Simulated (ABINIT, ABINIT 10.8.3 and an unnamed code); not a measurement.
# KCdF3 (Pm-3m): one GW calculation in two programs

At matched settings, how closely do two programs agree for KCdF3 (Pm-3m)?

Calculated with ABINIT 10.8.3 and the unnamed code; LDA and many-body steps on it, plane waves.

### 1. Set-up

The structure is cubic, space group Pm-3m (No. 221). Conventional cell: a = 4.382 Å, b = 4.382 Å, c = 4.382 Å, α = 90.00°, β = 90.00°, γ = 90.00°. Nearest to K lie 12 F at 3.10 Å. Cd has 6 F at 2.19 Å nearest. Nearest to F lie 2 Cd at 2.19 Å and 4 K at 3.10 Å. Farther neighbours and most contacts between anions are not listed.

The cell and positions are those that the Materials Project relaxed with its own functionals (PBE, PBE+U or r2SCAN), kept fixed.

### 2. Empty states on the mesh, 2×2×2 mesh, 177 bands

This step: ABINIT 10.8.3; DFT, LDA, plane waves, norm-conserving pseudopotentials.

The sums over transitions need many empty states on a uniform mesh; this step solves for them.

Input file run.abi:

```
acell 3*1.0 Angstrom
rprim 
  4.382089020000 0.000000000000 0.000000000000
  0.000000000000 4.382089020000 0.000000000000
  0.000000000000 0.000000000000 4.382089020000
ntypat 3
znucl 19 48 9
natom 5
typat 1 2 3 3 3
xred 
  0.000000000000 0.000000000000 0.000000000000
  0.500000000000 0.500000000000 0.500000000000
  0.000000000000 0.500000000000 0.500000000000
  0.500000000000 0.000000000000 0.500000000000
  0.500000000000 0.500000000000 0.000000000000
pp_dirpath "pseudos"
pseudos "K.upf, Cd.upf, F.upf"
ecut 47
ngkpt 2 2 2
nshiftk 1
shiftk 0 0 0
kptopt 1
chksymbreak 0
iscf -2
irdden 1
istwfk *1
nband 177
nbdbuf 16
tolwfr 1e-09
nstep 60
prtvol 0
indata_prefix "in"
outdata_prefix "out"
tmpdata_prefix "tmp"
```

Launch:

```bash
$ OMP_NUM_THREADS=1 mpirun -n 4 abinit run.abi > log
```

Numbers of over 12 decimals in the logs are rounded to 6 here.

Output:

```text
.Version 10.8.3 of ABINIT. v10.8.2 released Aug 2026.

 Symmetries : space group Pm -3 m (#221); Bravais cP (primitive cubic)
[... echo of the input left out ...]
== DATASET  1 ==================================================================
-   mpi_nproc: 4, omp_nthreads: 1 (-1 if OMP is not activated)

--- !DatasetInfo
iteration_state: {dtset: 1, }
dimensions: {natom: 5, nkpt: 4, mband: 177, nsppol: 1, nspinor: 1, nspden: 1, mpw: 8778, }
cutoff_energies: {ecut:  47.0, pawecutdg:  -1.0, }
[...]
2.84603    2.84603    2.85364    2.85364    2.85364    2.90841    2.91020    2.91020
   2.91020    2.91273    2.91273    2.91273    2.93330    2.93338    2.95710    2.95710
   2.95712
 prteigrs : prtvol=0 or 1, do not print more k-points.

== END DATASET(S) ==============================================================
================================================================================

 -outvars: echo values of variables after computation  --------
            nband         177
             nkpt           4
          spgroup         221
 [... the other variables as echoed above ...]

 Calculation completed.
```

It took 2.1 min on 4 MPI ranks of Arm Neoverse N1, shared host; peak memory 0.47 GiB; 8.5 min of CPU time.

Numbers from this step:

- gap: 2.829 eV
- k of the valence top: 0.5, 0.5, 0.5
- k of the conduction bottom: 0, 0, 0
- least direct gap: 4.618 eV
- k points computed: 4
- lowest point of the top converged band, above the valence top: 73.5546 eV

On this mesh the gap is 2.829 eV.

The density comes from a self-consistent run that is not shown.

### 3. Screening, 2×2×2 mesh, 80 bands, screening to 114.3 eV

The RPA dielectric matrix is built and inverted for each q.

This step: RPA screening on LDA, plane waves, norm-conserving pseudopotentials.

run.abi, as its differences from that of step 2:

```diff
@@ -23,10 +23,11 @@
 chksymbreak 0
-iscf -2
-irdden 1
 istwfk *1
-nband 177
-nbdbuf 16
-tolwfr 1e-09
-nstep 60
-prtvol 0
+occopt 1
+irdwfk 1
+optdriver 3
+nband 80
+ecuteps 4.2
+inclvkb 2
+awtr 1
+symchi 1
 indata_prefix "in"
```

Output:

```text
.Version 10.8.3 of ABINIT. v10.8.2 released Aug 2026.

 Symmetries : space group Pm -3 m (#221); Bravais cP (primitive cubic)
[... echo of the input left out ...]
== DATASET  1 ==================================================================
-   mpi_nproc: 4, omp_nthreads: 1 (-1 if OMP is not activated)

--- !DatasetInfo
iteration_state: {dtset: 1, }
dimensions: {natom: 5, nkpt: 4, mband: 80, nsppol: 1, nspinor: 1, nspden: 1, mpw: 8778, }
cutoff_energies: {ecut:  47.0, pawecutdg:  -1.0, }
electrons: {nelect:   5.00000000E+01, charge:   0.00000000E+00, occopt:   1.00000000E+00, tsmear:   1.00000000E-02, }

 SCREENING: Calculation of the susceptibility and dielectric matrices

 Based on a program developped by R.W. Godby, V. Olevano, G. Onida, and L. Reining.
 Incorporated in ABINIT by V. Olevano, G.-M. Rignanese, and M. Torrent.
.Using double precision arithmetic ; gwpc =  8

[... cell and pseudopotentials left out ...]
--------------------------------------------------------------------------------

 ==== K-mesh for the wavefunctions ====
 Number of points in the irreducible wedge :     4
[... list of points left out ...]
 Together with 48 symmetry operations and time-reversal symmetry
 yields     8 points in the full Brillouin Zone.

 ==== Q-mesh for the screening function ====
 Number of points in the irreducible wedge :     4
[... list of points left out ...]
 Together with 48 symmetry operations and time-reversal symmetry
 yields     8 points in the full Brillouin Zone.

 setmesh: FFT mesh size selected  =    36x   36x   36
          total number of points  =        46656

 vcoul_init : cutoff-mode = AUXILIARY_FUNCTION
 q-points for optical limit:   1
     1)      0.000010    0.000020    0.000030

- screening: taking advantage of time-reversal symmetry
- Maximum band index for partially occupied states nbvw = 25
- Remaining bands to be divided among processors   nbcw = 55
- Number of bands treated by each node ~13

 Number of electrons calculated from density =   50.0000; Expected =   50.0000
 average of density, n =  0.088050
 r_s =    1.3944
 omega_plasma =   28.6234 [eV]

 calculating chi0 at frequencies [eV] :
  1    0.000000E+00    0.000000E+00
  2    0.000000E+00    2.862335E+01

--------------------------------------------------------------------------------
  q-point number  1        q = ( 0.000000, 0.000000, 0.000000) [r.l.u.]
--------------------------------------------------------------------------------
[... chi0 elements left out ...]
 For q-point:  0.000010 0.000020 0.000030
  dielectric constant =   2.3045
  dielectric constant without local fields =   2.4362

  Average fulfillment of the sum rule on Im[epsilon] for q-point    1 :     31.79  [%]
[... wings left out ...]
  q-point number  2        q = ( 0.500000, 0.000000, 0.000000) [r.l.u.]
--------------------------------------------------------------------------------
[... chi0 elements left out ...]
  Average fulfillment of the sum rule on Im[epsilon] for q-point    2 :     39.24  [%]

 [... 2 further q-points ...]
```

It took 27 s on 4 MPI ranks; peak memory 1.1 GiB; 1.8 min of CPU time.

Numbers from this step:

- ε∞ with local fields, on this mesh, along the program's q direction: 2.304
- the same without local fields: 2.436
- plasma frequency: 28.62 eV
- plane waves in the screening matrix: 251

Local fields lower ε∞ by 5 %. On a Γ-centred mesh this coarse the value itself is usually too large, while a short band sum pulls it down.

### 4. ABINIT, norm-conserving, Godby-Needs plasmon pole

The self-energy is evaluated for the states that the input lists, and the levels follow from it, in one-shot runs by the linearised quasiparticle equation.

This step: G0W0 on LDA, plane waves, norm-conserving pseudopotentials.

run.abi, as its differences from that of step 3:

```diff
@@ -26,8 +26,17 @@
 irdwfk 1
-optdriver 3
+optdriver 4
 nband 80
+gwcalctyp 0
+ecutsigx 47
+symsigma 1
+nkptgw 2
+kptgw 
+  0.5000000000 0.5000000000 0.5000000000
+  0.0000000000 0.0000000000 0.0000000000
+bdgw 
+  24 28
+  23 28
 ecuteps 4.2
-inclvkb 2
-awtr 1
-symchi 1
+irdscr 1
+ppmodel 1
 indata_prefix "in"
```

Output:

```text
.Version 10.8.3 of ABINIT. v10.8.2 released Aug 2026.

 Symmetries : space group Pm -3 m (#221); Bravais cP (primitive cubic)
[... echo of the input left out ...]
== DATASET  1 ==================================================================
-   mpi_nproc: 4, omp_nthreads: 1 (-1 if OMP is not activated)

--- !DatasetInfo
iteration_state: {dtset: 1, }
dimensions: {natom: 5, nkpt: 4, mband: 80, nsppol: 1, nspinor: 1, nspden: 1, mpw: 8778, }
cutoff_energies: {ecut:  47.0, pawecutdg:  -1.0, }
electrons: {nelect:   5.00000000E+01, charge:   0.00000000E+00, occopt:   1.00000000E+00, tsmear:   1.00000000E-02, }

 SIGMA: Calculation of the GW corrections

 Based on a program developped by R.W. Godby, V. Olevano, G. Onida, and L. Reining.
 Incorporated in ABINIT by V. Olevano, G.-M. Rignanese, and M. Torrent.
.Using double precision arithmetic ; gwpc =  8

[... cell and pseudopotentials left out ...]
--------------------------------------------------------------------------------

 ==== K-mesh for the wavefunctions ====
 Number of points in the irreducible wedge :     4
[... list of points left out ...]
 Together with 48 symmetry operations and time-reversal symmetry
 yields     8 points in the full Brillouin Zone.

 ==== Q-mesh for screening function ====
 Number of points in the irreducible wedge :     4
[... list of points left out ...]
 Together with 48 symmetry operations and time-reversal symmetry
 yields     8 points in the full Brillouin Zone.

 vcoul_init : cutoff-mode = AUXILIARY_FUNCTION
 q-points for optical limit:   1
     1)      0.000010    0.000020    0.000030
 setmesh: FFT mesh size selected  =    54x   54x   54
          total number of points  =       157464

 Number of electrons calculated from density =   50.0000; Expected =   50.0000
 average of density, n =  0.088050
 r_s =    1.3944
 omega_plasma =   28.6234 [eV]

 === KS Band Gaps ===
  >>>> For spin  1
   Minimum direct gap =   4.6176 [eV], located at k-point      :   0.0000  0.0000  0.0000
   Fundamental gap    =   2.8288 [eV], Top of valence bands at :   0.5000  0.5000  0.5000
                                       Bottom of conduction at :   0.0000  0.0000  0.0000
 SIGMA fundamental parameters:
 PLASMON POLE MODEL  1
 number of plane-waves for SigmaX                 8733
 number of plane-waves for SigmaC and W            251
 number of plane-waves for wavefunctions          8733
 number of bands                                    80
 number of independent spin polarizations            1
 number of spinorial components                      1
 number of k-points in IBZ                           4
 number of q-points in IBZ                           4
 number of symmetry operations                      48
 number of k-points in BZ                            8
 number of q-points in BZ                            8
 number of frequencies for dSigma/dE                 9
 frequency step for dSigma/dE [eV]                0.25
 number of omega for Sigma on real axis              0
 max omega for Sigma on real axis  [eV]           0.00
 zcut for avoiding poles [eV]                     0.10

 EPSILON^-1 parameters (SCR file):
 dimension of the eps^-1 matrix on file            251
 dimension of the eps^-1 matrix used               251
 number of plane-waves for wavefunctions          8733
 number of bands                                    80
 number of q-points in IBZ                           4
 number of frequencies                               2
 number of real frequencies                          1
 number of imag frequencies                          1

 matrix elements of self-energy operator (all in [eV])

 Perturbative Calculation

--- !SelfEnergy_ee
iteration_state: {dtset: 1, }
kpoint     : [   0.500,    0.500,    0.500, ]
spin       : 1
KS_gap     :    7.513
QP_gap     :   11.331
Delta_QP_KS:    3.819
data: !SigmaeeData |
     Band     E0 <VxcDFT>   SigX SigC(E0)      Z dSigC/dE  Sig(E)    E-E0       E
       24   1.503 -25.696 -32.242   4.923   0.815  -0.226 -27.019  -1.322   0.180
       25   1.503 -25.696 -32.242   4.923   0.815  -0.226 -27.019  -1.322   0.180
       26   9.015 -10.695  -5.052  -2.815   0.883  -0.133  -8.198   2.496  11.511
       27   9.015 -10.695  -5.052  -2.815   0.883  -0.133  -8.198   2.496  11.511
       28   9.015 -10.695  -5.052  -2.815   0.883  -0.133  -8.198   2.496  11.511

--- !SelfEnergy_ee
iteration_state: {dtset: 1, }
kpoint     : [   0.000,    0.000,    0.000, ]
spin       : 1
KS_gap     :    4.618
QP_gap     :    8.328
Delta_QP_KS:    3.710
data: !SigmaeeData |
     Band     E0 <VxcDFT>   SigX SigC(E0)      Z dSigC/dE  Sig(E)    E-E0       E
       23  -0.286 -21.815 -29.294   5.529   0.793  -0.262 -23.361  -1.546  -1.832
       24  -0.286 -21.815 -29.294   5.529   0.793  -0.262 -23.361  -1.546  -1.832
       25  -0.286 -21.815 -29.294   5.529   0.793  -0.262 -23.361  -1.546  -1.832
       26   4.331 -12.205  -7.019  -2.717   0.877  -0.140 -10.040   2.164   6.496
       27   9.542  -9.378  -3.862  -2.655   0.893  -0.120  -6.825   2.554  12.096
       28   9.542  -9.378  -3.862  -2.655   0.893  -0.120  -6.825   2.554  12.096

== END DATASET(S) ==============================================================
================================================================================

 -outvars: echo values of variables after computation  --------
           etotal      0.0000000000E+00
            nband          80
             nkpt           4
          spgroup         221
 [... the other variables as echoed above ...]

 Calculation completed.
```

Wall time 12 s (4 MPI ranks); peak memory 1.1 GiB.

Numbers from this step:

```yaml
g0w0_gap_on_the_points_computed: 6.316 eV
starting_gap_on_the_mesh: 2.829 eV
k_of_the_valence_top: 0.5, 0.5, 0.5
k_of_the_conduction_bottom: 0, 0, 0
z_at_the_valence_top: 0.815
z_at_the_conduction_bottom: 0.877
least_direct_g0w0_gap_on_the_computed_points: 8.328 eV
```

The gap on the mesh goes from 2.83 eV to 6.32 eV, a correction of +3.49 eV.

### 5. Screening, 2×2×2 mesh, 80 bands, screening to 114.3 eV

This step: RPA screening on LDA, plane waves, norm-conserving pseudopotentials.

run.abi, as its differences from that of step 4:

```diff
@@ -26,17 +26,14 @@
 irdwfk 1
-optdriver 4
+optdriver 3
 nband 80
-gwcalctyp 0
-ecutsigx 47
-symsigma 1
-nkptgw 2
-kptgw 
-  0.5000000000 0.5000000000 0.5000000000
-  0.0000000000 0.0000000000 0.0000000000
-bdgw 
-  24 28
-  23 28
 ecuteps 4.2
-irdscr 1
-ppmodel 1
+inclvkb 2
+awtr 1
+symchi 1
+gwcalctyp 2
+nfreqre 16
+freqremax 40 eV
+nfreqim 8
+spmeth 1
+nomegasf 120
 indata_prefix "in"
```

Output:

```text
.Version 10.8.3 of ABINIT. v10.8.2 released Aug 2026.

 Symmetries : space group Pm -3 m (#221); Bravais cP (primitive cubic)
[... echo of the input left out ...]
== DATASET  1 ==================================================================
-   mpi_nproc: 4, omp_nthreads: 1 (-1 if OMP is not activated)

--- !DatasetInfo
iteration_state: {dtset: 1, }
dimensions: {natom: 5, nkpt: 4, mband: 80, nsppol: 1, nspinor: 1, nspden: 1, mpw: 8778, }
cutoff_energies: {ecut:  47.0, pawecutdg:  -1.0, }
electrons: {nelect:   5.00000000E+01, charge:   0.00000000E+00, occopt:   1.00000000E+00, tsmear:   1.00000000E-02, }

 SCREENING: Calculation of the susceptibility and dielectric matrices

 Based on a program developped by R.W. Godby, V. Olevano, G. Onida, and L. Reining.
 Incorporated in ABINIT by V. Olevano, G.-M. Rignanese, and M. Torrent.
.Using double precision arithmetic ; gwpc =  8

[... cell and pseudopotentials left out ...]
--------------------------------------------------------------------------------

 ==== K-mesh for the wavefunctions ====
 Number of points in the irreducible wedge :     4
[... list of points left out ...]
 Together with 48 symmetry operations and time-reversal symmetry
 yields     8 points in the full Brillouin Zone.

 ==== Q-mesh for the screening function ====
 Number of points in the irreducible wedge :     4
[... list of points left out ...]
 Together with 48 symmetry operations and time-reversal symmetry
 yields     8 points in the full Brillouin Zone.

 setmesh: FFT mesh size selected  =    36x   36x   36
          total number of points  =        46656

 vcoul_init : cutoff-mode = AUXILIARY_FUNCTION
 q-points for optical limit:   1
     1)      0.000010    0.000020    0.000030

- screening: taking advantage of time-reversal symmetry
- Maximum band index for partially occupied states nbvw = 25
- Remaining bands to be divided among processors   nbcw = 55
- Number of bands treated by each node ~13

 Number of electrons calculated from density =   50.0000; Expected =   50.0000
 average of density, n =  0.088050
 r_s =    1.3944
 omega_plasma =   28.6234 [eV]

 calculating chi0 at frequencies [eV] :
  1    0.000000E+00    0.000000E+00
  2    2.666667E+00    0.000000E+00
  3    5.333333E+00    0.000000E+00
[...]
23    0.000000E+00    7.289870E+01
 24    0.000000E+00    1.026422E+02

--------------------------------------------------------------------------------
  q-point number  1        q = ( 0.000000, 0.000000, 0.000000) [r.l.u.]
--------------------------------------------------------------------------------
[... chi0 elements left out ...]
  [... further frequencies ...]

 No. of calculated frequencies >  15, stop printing
 For q-point:  0.000010 0.000020 0.000030
  dielectric constant =   2.3207
  dielectric constant without local fields =   2.4531

  Average fulfillment of the sum rule on Im[epsilon] for q-point    1 :     31.79  [%]
[... wings left out ...]
  q-point number  2        q = ( 0.500000, 0.000000, 0.000000) [r.l.u.]
--------------------------------------------------------------------------------
[... chi0 elements left out ...]
  [... further frequencies ...]

 No. of calculated frequencies >  15, stop printing
  Average fulfillment of the sum rule on Im[epsilon] for q-point    2 :     39.24  [%]

 [... 2 further q-points ...]
```

Run time: 32 s. Hardware: 4 MPI ranks; peak memory 1.5 GiB; 2.1 min of CPU time.

Numbers from this step:

| Property | Result |
| --- | --- |
| ε∞ with local fields, on this mesh, along the program's q direction | 2.321 |
| the same without local fields | 2.453 |
| plasma frequency | 28.62 eV |
| plane waves in the screening matrix | 251 |

[end of part 1 of 3]

[Paths, hosts, dates, memory and timing lines, banners, echoed tables and standing remarks are left out of the program output.]

[Logs are printed without paths, hosts, clocks, repeated set-up lines and the standing remarks that a program may print on its own settings, such as how far it seeks lower states.]

[Runs of the session that timed out or met a known fault of the program may be left out.]

[Hosts, paths, dates, database ids (printed as entryN), source tags and the programs' standing remarks are cut or masked in the printed files.]

[G0W0 gaps are taken among the corrected bands and points alone; a level outside them can change the order at an edge.]

[Where the unnamed code stands beside ABINIT at settings called matched, ABINIT's density can come from a denser mesh and the files from another edition; pairs whose starting gaps differed by over 0.03 eV were left out, so agreement reads better than it is.]
